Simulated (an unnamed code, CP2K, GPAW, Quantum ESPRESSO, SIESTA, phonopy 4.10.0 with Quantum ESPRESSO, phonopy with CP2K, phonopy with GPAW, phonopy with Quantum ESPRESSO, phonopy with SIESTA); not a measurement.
# ZrS2 (P-3m1): frozen phonons in the unit cell

Is this structure of ZrS2 (P-3m1) stable at the zone centre, and do the programs agree?

Main program and level: Quantum ESPRESSO 7.5; DFT LDA, scalar-relativistic, plane waves, JTH PAW pseudopotentials (first level).

## 1. The structure

The structure is trigonal, space group P-3m1 (No. 164). The conventional cell has a = 3.691 Å, b = 3.691 Å, c = 6.041 Å, α = 90.00°, β = 90.00°, γ = 120.00°. Nearest to Zr lie 6 S at 2.57 Å. Nearest to S lie 3 Zr at 2.57 Å. Farther neighbours and most contacts between anions are not listed.

## 2. A probe with smearing

A cheap run with smearing and empty bands tells whether the crystal has a gap, which sets the smearing width and the k meshes later on.

This step: DFT LDA, scalar-relativistic, plane waves, PAW; PAW set soft_1 (unnamed code).

input.yaml

```yaml
crystal:
  lattice:
    - [3.69138255, 0.0, 0.0]
    - [-1.84569127, 3.19683106, 0.0]
    - [0.0, 0.0, 6.04107701]
  atoms:
    - { symbol: Zr, position: [0.0, 0.0, 0.0] }
    - { symbol: S, position: [0.66666667, 0.33333333, 0.76209003] }
    - { symbol: S, position: [0.33333333, 0.66666667, 0.23790997] }
kpoints:
  mp_grid: { grid: [6, 6, 4] }
hamiltonian:
  xc: lda
  pseudopotentials: { kind: paw, paw: { folder: soft_1 }, xc_functional: pbe }
scf:
  occupations: { method: gaussian, width: 0.1 }
output:
  forces: true
  stress: true
  eigenvalues: true
```

Run with:

```sh
$ dft run input.yaml --threads 2 --pin off --max-ram 5120MiB --backend cpu --events-out ev --progress --plain --runs-dir out
```

Numbers of over 12 decimals in the logs are rounded to 6 here.

The log of the run:

```text
Engine: dft, aarch64-unknown-linux-gnu
Pseudopotentials: kind: paw
Pseudopotential: Zr, paw, valence charge 12, recommended cutoff 420 eV (normal), soft_1/Zr.paw
Pseudopotential: S, paw, valence charge 6, recommended cutoff 420 eV (normal), soft_1/S.paw
Functional definition: SPW92
  exchange = slater_x
  correlation = pw_c
Crystal: 3 atoms, lattice volume = 71.289 Å³
Basis set: ecut = 420 eV, 1389 PW (Γ)
Bands: 16, of which v1, the nominal top of the filled ones, is band 12 counted from 1 (11 counted from 0)
Symmetry: 12 space group operations
Space group: P-3m1 (ITA 164), of the structure as read, at distance tolerance 4.1e-5 Å
k-points: 24 of 144
Non-local potential: Zr, projectors of the file, l = 0: 3, l = 1: 2, l = 2: 2, l = 3: 1
Non-local potential: S, projectors of the file, l = 0: 2, l = 1: 2, l = 2: 1
PAW form: soft (Blöchl's): semilocal exchange-correlation on the pseudo side does not see the compensation charge
[...]
E_ewald      = -1268.283280
  E_core_change = 0.676796  (= ΣΔE_core)
  E_smearing   = -0.000000  (= −TS)
  E_closure    = 0.000000  (closes the sum)
  Σ components = -5821.200196   (vs F -5821.200196, Δ=0.00e0)
--- Forces (eV/Å), atoms counted from 1 ---
  atom   1  Zr    -0.00000000    -0.00000000     0.00000000
  atom   2  S     -0.00000000     0.00000000     0.30516025
  atom   3  S      0.00000000    -0.00000000    -0.30516025
  max |Σ_I F_I| component: 1.85e-17 eV/Å
--- Stress (GPa, compression-positive) ---
       -5.000353       0.000000      -0.000000
       -0.000000      -5.000353       0.000000
       -0.000000       0.000000      -3.423891
  P = ⅓ Tr σ = -4.4749 GPa (-44.749 kbar)
--- Band table (eV; the first three rows and the last of 24) ---
  k-point 0: bands = [... 8 lower, 3.4262, 6.1335, 6.1335, 6.1628, 7.6878, 7.6878, 8.5150, 11.1780]
  k-point 1: bands = [... 8 lower, 3.4399, 5.3930, 6.0829, 6.0829, 7.6744, 7.6744, 8.7329, 11.3231]
  k-point 2: bands = [... 8 lower, 3.4540, 4.5565, 6.0334, 6.0334, 7.6608, 7.6608, 8.8407, 11.4776]
  k-point 23: bands = [... 8 lower, 3.1246, 4.3274, 4.4628, 4.4628, 8.3854, 9.0362, 9.0362, 11.6687]
[key lines of the parts left out:]
SCF converged after 8 iterations
Free energy (F): -5821.200196 eV
Fermi energy:    6.647694 eV
```

The job ended after 1.1 s (2 threads of Arm Neoverse V1, shared host; peak memory 0.3 GiB; 2.1 s of CPU time).

Numbers from this step:

| Item | Value |
| --- | --- |
| pressure | -4.475 GPa |
| gap on the k-mesh | 0.9498 eV |
| volume per atom | 23.76 Å³ |

A gap of 0.95 eV opens on this mesh, so the crystal is taken as an insulator; the start stands at -4.5 GPa.

## 3. Relaxing the cell, Quantum ESPRESSO LDA

A level has its own equilibrium cell, which is sought here; levels that aren't relaxed below take the first one's cell. Plane waves with JTH PAW potentials: the basis doesn't move with the atoms and converges with the cutoff.

This step: DFT LDA, scalar-relativistic, plane waves, JTH PAW pseudopotentials (Quantum ESPRESSO 7.5).

relax.py

```python
import os
import numpy as np
from ase.io import read, write
from ase.calculators.espresso import Espresso, EspressoProfile
from ase.constraints import FixSymmetry
from ase.optimize import BFGS
from ase.filters import FrechetCellFilter

def calculator(label):
    return Espresso(profile=EspressoProfile(command='mpirun -n 2 pw.x -nk 2', pseudo_dir=os.path.abspath('pseudo')), directory=label,
                    pseudopotentials={'Zr': 'Zr.upf', 'S': 'S.upf'}, kpts=(9, 9, 4),
                    input_data=dict(ecutwfc=54.0, ecutrho=270.0, occupations='smearing', smearing='gaussian', degauss=0.002, conv_thr=1e-10,
                                    mixing_beta=0.7, electron_maxstep=200, tprnfor=True, tstress=True))

atoms = read('POSCAR')
atoms.set_constraint(FixSymmetry(atoms, symprec=1e-3))
atoms.calc = calculator('relax')
opt = BFGS(FrechetCellFilter(atoms), trajectory='relax.traj')
if not opt.run(fmax=0.002, steps=80):
    raise RuntimeError('relaxation not converged')
print('cell', atoms.cell.cellpar().round(4), 'volume per atom', round(atoms.get_volume() / len(atoms), 4))
```

POSCAR

```
Zr S 
 1.0000000000000000
     3.6913825500000002    0.0000000000000000    0.0000000000000000
    -1.8456912700000001    3.1968310600000001    0.0000000000000000
     0.0000000000000000    0.0000000000000000    6.0410770100000004
 Zr  S  
   1   2
Direct
  0.0000000000000000  0.0000000000000000  0.0000000000000000
  0.6666666700000000  0.3333333300000000  0.7620900300000001
  0.3333333300000000  0.6666666700000000  0.2379099700000000
```

Run with:

```sh
$ python relax.py
```

The log of the run:

```text
[banners, grids, parts of the stress and lines that vanish by symmetry left out]
[clock times left out]
Step          Energy          fmax
BFGS:    0    -5813.109310        0.769092
BFGS:    1    -5813.129458        0.604082
BFGS:    2    -5813.155648        0.287495
BFGS:    3    -5813.158087        0.268558
[...]
BFGS:    9    -5813.194297        0.011964
BFGS:   10    -5813.194325        0.001065
cell [  3.5954   3.5954   5.6519  90.      90.     120.    ] volume per atom 21.0904
```

Hardware: 2 MPI ranks.

The steps of the relaxation:

```
step  energy less that of the first step (eV)  largest force (eV/Å)  volume (Å³)
   1                                   0.0000                0.3026        71.29
   2                                  -0.0201                0.1526        70.60
   3                                  -0.0463                0.2902        68.51
   4                                  -0.0488                0.2711        68.37
   5                                  -0.0642                0.0198        66.51
   6                                  -0.0647                0.0299        66.52
   7                                  -0.0733                0.1182        65.92
   8                                  -0.0809                0.1447        64.46
   9                                  -0.0838                0.0833        63.52
  10                                  -0.0850                0.0075        63.26
  11                                  -0.0850                0.0003        63.27
```

```csv
"conventional cell, symmetrised",before,after,change
a (Å),3.691,3.595,-2.6 %
b (Å),3.691,3.595,-2.6 %
c (Å),6.041,5.652,-6.4 %
volume (Å³/atom),23.76,21.09,-11.2 %
```

The atoms that moved most (Å, as changes of fractional coordinates times the final cell):

| atom | dx | dy | dz | length |
| --- | --- | --- | --- | --- |
| S3 | 0.000 | 0.000 | 0.106 | 0.106 |
| S2 | 0.000 | 0.000 | -0.106 | 0.106 |

The relaxed structure:

```xyz
3
Lattice="3.5954 0.0000 0.0000 -1.7977 3.1137 0.0000 0.0000 0.0000 5.6519" Properties=species:S:1:pos:R:3 pbc="T T T"
Zr    0.0000    0.0000    0.0000
S     1.7977    1.0379    4.2008
S     0.0000    2.0758    1.4511
```

Numbers from this step:

```yaml
volume_per_atom: 21.09 Å³
```

The cutoff is raised for this step, since the stress converges more slowly than the forces and a low one would shrink the cell.

## 4. Forces on displaced atoms, Quantum ESPRESSO LDA (own cell)

At the zone centre all cells move alike, so single atoms of the unit cell are moved, by 0.02 Å along the few directions that symmetry leaves unlike.

forces.py

```python
import os
import numpy as np
from ase.io import read, write
from ase.calculators.espresso import Espresso, EspressoProfile
from glob import glob

def calculator(label):
    return Espresso(profile=EspressoProfile(command='mpirun -n 2 pw.x -nk 2', pseudo_dir=os.path.abspath('pseudo')), directory=label,
                    pseudopotentials={'Zr': 'Zr.upf', 'S': 'S.upf'}, kpts=(9, 9, 4),
                    input_data=dict(ecutwfc=40.0, ecutrho=200.0, occupations='smearing', smearing='gaussian', degauss=0.002, conv_thr=1e-10,
                                    mixing_beta=0.7, electron_maxstep=200, tprnfor=True, tstress=False))

forces = []
for name in sorted(glob('POSCAR-*')):
    atoms = read(name, format='vasp')
    atoms.calc = calculator(name.replace('POSCAR', 'disp'))
    forces.append(atoms.get_forces())
    print(name, 'energy', round(atoms.get_potential_energy(), 6), 'eV  largest force', round(float(abs(forces[-1]).max()), 5), 'eV/A', flush=True)
np.save('forces.npy', np.array(forces))
```

POSCAR

```
Zr S 
 1.0000000000000000
     3.5953549121123118    0.0000000000000000    0.0000000000000000
    -1.7976774310561561    3.1136687039441870    0.0000000000000000
     0.0000000000000000    0.0000000000000000    5.6518746999999987
 Zr  S  
   1   2
Direct
  0.0000000000000000  0.0000000000000000  0.0000000000000000
  0.6666666666666666  0.3333333333333333  0.7432561999999999
  0.3333333333333332  0.6666666666666665  0.2567438000000000
```

displace.py

```python
import phonopy
from phonopy.interface.calculator import read_crystal_structure, write_supercells_with_displacements

cell, info = read_crystal_structure('POSCAR', interface_mode='vasp')
ph = phonopy.Phonopy(cell, supercell_matrix=[1, 1, 1], primitive_matrix='P')
ph.generate_displacements(distance=0.02)
write_supercells_with_displacements('vasp', ph.supercell, ph.supercells_with_displacements)
ph.save('phonopy_disp.yaml')
print(len(ph.supercells_with_displacements), 'displaced supercells of', len(ph.supercell), 'atoms')
```

Run with:

```sh
$ python displace.py
$ python forces.py
```

The log of the run:

```text
POSCAR-001 energy -5813.179307 eV  largest force 0.24933 eV/A
POSCAR-002 energy -5813.179953 eV  largest force 0.16599 eV/A
POSCAR-003 energy -5813.179965 eV  largest force 0.16411 eV/A
```

The largest force components lie between 0.16 and 0.25 eV/Å. The forces are taken at 40 Ry, well under the cutoff of the relaxation, so they carry a larger basis error.

## 5. From forces to phonons, Quantum ESPRESSO LDA (own cell)

Forces over shifts give the constants, symmetry fills in the rest, and the drift of the forces is removed so that the acoustic modes vanish at Γ.

phonons.py

```python
import numpy as np
import phonopy

ph = phonopy.load('phonopy_disp.yaml', produce_fc=False, is_nac=False)
f = np.load('forces.npy')
ph.forces = f - f.mean(axis=1, keepdims=True)
ph.produce_force_constants()
ph.symmetrize_force_constants()
ph.run_qpoints([[0, 0, 0]])
print('THz', np.round(ph.qpoints.frequencies[0], 3))
ph.set_irreps([0, 0, 0], degeneracy_tolerance=0.05)
ph.show_irreps()
```

Run with:

```sh
$ python phonons.py
```

The log of the run:

```text
THz [0.    0.    0.    4.948 4.948 7.659 7.659 9.634 9.792]

-------------------------------
  Irreducible representations
-------------------------------
q-point: [0. 0. 0.]
Point group: -3m
Point group at q-point: -3m

Original rotation matrices:

     1         2         3         4         5         6
 --------  --------  --------  --------  --------  --------
  1  0  0  -1  0  0   0 -1  0   0  1  0  -1  1  0   1 -1  0
  0  1  0   0 -1  0   1 -1  0  -1  1  0  -1  0  0   1  0  0
  0  0  1   0  0 -1   0  0  1   0  0 -1   0  0  1   0  0 -1

     7         8         9        10        11        12
 --------  --------  --------  --------  --------  --------
  0  1  0   0 -1  0   1 -1  0  -1  1  0  -1  0  0   1  0  0
  1  0  0  -1  0  0   0 -1  0   0  1  0  -1  1  0   1 -1  0
  0  0 -1   0  0  1   0  0 -1   0  0  1   0  0 -1   0  0  1

Transformation matrix:

 1.000  0.000  0.000
 0.000  1.000  0.000
 0.000  0.000  1.000

Rotation matrices after transformation matrix:

     E         i        C3        S6        C3        S6
 --------  --------  --------  --------  --------  --------
  1  0  0  -1  0  0   0 -1  0   0  1  0  -1  1  0   1 -1  0
  0  1  0   0 -1  0   1 -1  0  -1  1  0  -1  0  0   1  0  0
  0  0  1   0  0 -1   0  0  1   0  0 -1   0  0  1   0  0 -1

    C2'       sgd       C2'       sgd       C2'       sgd
 --------  --------  --------  --------  --------  --------
  0  1  0   0 -1  0   1 -1  0  -1  1  0  -1  0  0   1  0  0
  1  0  0  -1  0  0   0 -1  0   0  1  0  -1  1  0   1 -1  0
  0  0 -1   0  0  1   0  0 -1   0  0  1   0  0 -1   0  0  1

Character table:

  1 (  -0.000): Not found. Try adjusting tolerance value in IRREPS.
    ( 3,   0.0) ( 3, 180.0) ( 0,   0.0) ( 0,   0.0) ( 0,   0.0) ( 0,   0.0)
    ( 1, 180.0) ( 1,   0.0) ( 1, 180.0) ( 1,   0.0) ( 1, 180.0) ( 1,   0.0)

  4 (   4.948): Eu
    ( 2,   0.0) ( 2, 180.0) ( 1, 180.0) ( 1,   0.0) ( 1, 180.0) ( 1,   0.0)
    ( 0,   0.0) ( 0,   0.0) ( 0,   0.0) ( 0,   0.0) ( 0,   0.0) ( 0,   0.0)

  6 (   7.659): Eg
    ( 2,   0.0) ( 2,   0.0) ( 1, 180.0) ( 1, 180.0) ( 1, 180.0) ( 1, 180.0)
    ( 0,   0.0) ( 0,   0.0) ( 0,   0.0) ( 0,   0.0) ( 0,   0.0) ( 0,   0.0)

  8 (   9.634): A1g
    ( 1,   0.0) ( 1,   0.0) ( 1,   0.0) ( 1,   0.0) ( 1,   0.0) ( 1,   0.0)
    ( 1,   0.0) ( 1,   0.0) ( 1,   0.0) ( 1,   0.0) ( 1,   0.0) ( 1,   0.0)

  9 (   9.792): A2u
    ( 1,   0.0) ( 1, 180.0) ( 1,   0.0) ( 1, 180.0) ( 1,   0.0) ( 1, 180.0)
    ( 1, 180.0) ( 1,   0.0) ( 1, 180.0) ( 1,   0.0) ( 1, 180.0) ( 1,   0.0)
```

Numbers from this step:

```
highest optical zone-centre mode (no LO-TO term) : 326.6 cm⁻¹
lowest optical zone-centre mode                  : 165.0 cm⁻¹
```

No LO-TO term; unit eigenvectors of the mass-weighted matrix. The modes at Γ (shares of kinetic energy by element, %):

| mode | frequency (cm⁻¹) | Zr % | S % |
| --- | --- | --- | --- |
| 1 | 0.0 | 59 | 41 |
| 2 | 0.0 | 59 | 41 |
| 3 | 0.0 | 59 | 41 |
| 4 | 165.0 | 41 | 59 |
| 5 | 165.0 | 41 | 59 |
| 6 | 255.5 | 0 | 100 |
| 7 | 255.5 | 0 | 100 |
| 8 | 321.4 | 0 | 100 |
| 9 | 326.6 | 41 | 59 |

Displacements in mode 5 (165.0 cm⁻¹), the largest set to 1:
```
Zr1  0.00  0.70  0.00
S2   0.00 -1.00  0.00
S3   0.00 -1.00  0.00
```

Displacements in mode 6 (255.5 cm⁻¹), the largest set to 1:
```
Zr1  0.00  0.00  0.00
S2   1.00  0.79  0.00
S3  -1.00 -0.79  0.00
```

The lowest optical mode at Γ lies at 165 cm⁻¹.

## 6. Relaxing the cell, GPAW LDA

A level has its own equilibrium cell, which is sought here; levels that aren't relaxed below take the first one's cell. Plane waves don't move with the atoms and converge with the cutoff; the PAW setups add fixed atomic parts.

This step: DFT LDA, scalar-relativistic, plane waves, GPAW PAW setups (GPAW 26.7.0).

relax.py

```python
import os
import numpy as np
from ase.io import read, write
from gpaw import GPAW, PW, FermiDirac
from ase.constraints import FixSymmetry
from ase.optimize import BFGS
from ase.filters import FrechetCellFilter

def calculator(label):
    return GPAW(mode=PW(650), xc='LDA', kpts={'size': (9, 9, 4), 'gamma': True}, occupations=FermiDirac(0.01),
                convergence={'forces': 1e-4, 'density': 1e-7}, maxiter=200, txt=label + '.txt')

atoms = read('POSCAR')
atoms.set_constraint(FixSymmetry(atoms, symprec=1e-3))
atoms.calc = calculator('relax')
opt = BFGS(FrechetCellFilter(atoms), trajectory='relax.traj')
if not opt.run(fmax=0.002, steps=80):
    raise RuntimeError('relaxation not converged')
print('cell', atoms.cell.cellpar().round(4), 'volume per atom', round(atoms.get_volume() / len(atoms), 4))
```

POSCAR is that of step 4.

Run with:

```sh
$ mpirun -n 2 gpaw python relax.py
```

The log of the run:

```text
[clock times left out]
Step          Energy          fmax
BFGS:    0      -22.351143        0.058612
BFGS:    1      -22.351286        0.042383
BFGS:    2      -22.351379        0.009189
BFGS:    3      -22.351378        0.008971
BFGS:    4      -22.351371        0.004598
BFGS:    5      -22.351372        0.004908
BFGS:    6      -22.351368        0.005864
BFGS:    7      -22.351359        0.004165
BFGS:    8      -22.351353        0.001243
cell [  3.5903   3.5903   5.6413  90.      90.     120.    ] volume per atom 20.9919
cell [  3.5903   3.5903   5.6413  90.      90.     120.    ] volume per atom 20.9919
```

Step by step:

| step | energy less that of the first step (eV) | largest force (eV/Å) | volume (Å³) |
| --- | --- | --- | --- |
| 1 | 0.0000 | 0.0450 | 63.27 |
| 2 | -0.0001 | 0.0276 | 63.22 |
| 3 | -0.0002 | 0.0092 | 63.10 |
| 4 | -0.0002 | 0.0090 | 63.10 |
| 5 | -0.0002 | 0.0016 | 63.03 |
| 6 | -0.0002 | 0.0010 | 63.02 |
| 7 | -0.0002 | 0.0027 | 63.00 |
| 8 | -0.0002 | 0.0030 | 62.99 |
| 9 | -0.0002 | 0.0012 | 62.98 |

```csv
"conventional cell, symmetrised",before,after,change
a (Å),3.595,3.590,-0.1 %
b (Å),3.595,3.590,-0.1 %
c (Å),5.652,5.641,-0.2 %
volume (Å³/atom),21.09,20.99,-0.5 %
```

Final coordinates:

```
Zr S
1.0
     3.59032    0.00000    0.00000
    -1.79516    3.10931    0.00000
     0.00000    0.00000    5.64126
Zr S
1 2
Cartesian
  0.0000 0.0000 0.0000
  1.7952 1.0364 4.1918
  0.0000 2.0729 1.4495
```

Worked out from the results:

* volume per atom: 20.99 Å³

Its volume is 0.5 % below that of the first level. The cutoff is raised for this step, since the stress converges more slowly than the forces and a low one would shrink the cell.

## 7. Displaced cells, GPAW LDA (own cell)

forces.py

```python
import os
import numpy as np
from ase.io import read, write
from gpaw import GPAW, PW, FermiDirac
from glob import glob
from ase.parallel import parprint, world

def calculator(label):
    return GPAW(mode=PW(500), xc='LDA', kpts={'size': (9, 9, 4), 'gamma': True}, occupations=FermiDirac(0.01),
                convergence={'forces': 1e-4, 'density': 1e-7}, maxiter=200, txt=label + '.txt')

forces = []
for name in sorted(glob('POSCAR-*')):
    atoms = read(name, format='vasp')
    atoms.calc = calculator(name.replace('POSCAR', 'disp'))
    forces.append(atoms.get_forces())
    parprint(name, 'energy', round(atoms.get_potential_energy(), 6), 'eV  largest force', round(float(abs(forces[-1]).max()), 5), 'eV/A', flush=True)
if world.rank == 0:
    np.save('forces.npy', np.array(forces))
```

POSCAR

```
Zr S 
 1.0000000000000000
     3.5903191798533491    0.0000000000000000    0.0000000000000000
    -1.7951595899266746    3.1093076174475116    0.0000000000000000
     0.0000000000000000    0.0000000000000000    5.6412623999999987
 Zr  S  
   1   2
Direct
  0.0000000000000000  0.0000000000000000  0.0000000000000000
  0.6666666666666667  0.3333333333333333  0.7430531000000000
  0.3333333333333334  0.6666666666666666  0.2569469000000000
```

displace.py is that of step 4.

Run with:

```sh
$ python displace.py
$ mpirun -n 2 gpaw python forces.py
```

The log of the run:

```text
POSCAR-001 energy -22.322718 eV  largest force 0.24685 eV/A
POSCAR-002 energy -22.32335 eV  largest force 0.16474 eV/A
POSCAR-003 energy -22.323337 eV  largest force 0.1643 eV/A
```

Numbers from this step:

```
net force left over, by displaced cell : 0, 0, 0 eV/Å
```

The largest force components lie between 0.16 and 0.25 eV/Å.

(Continued in part 2 of 3.)

[Host names and launcher messages were left out of these logs when they were recorded.]

[Logs are printed without paths, hosts, clocks, repeated set-up lines and the standing remarks that a program may print on its own settings, such as how far it seeks lower states.]

[Hosts, paths, dates, database ids (printed as entryN), source tags and the programs' standing remarks are cut or masked in the printed files.]
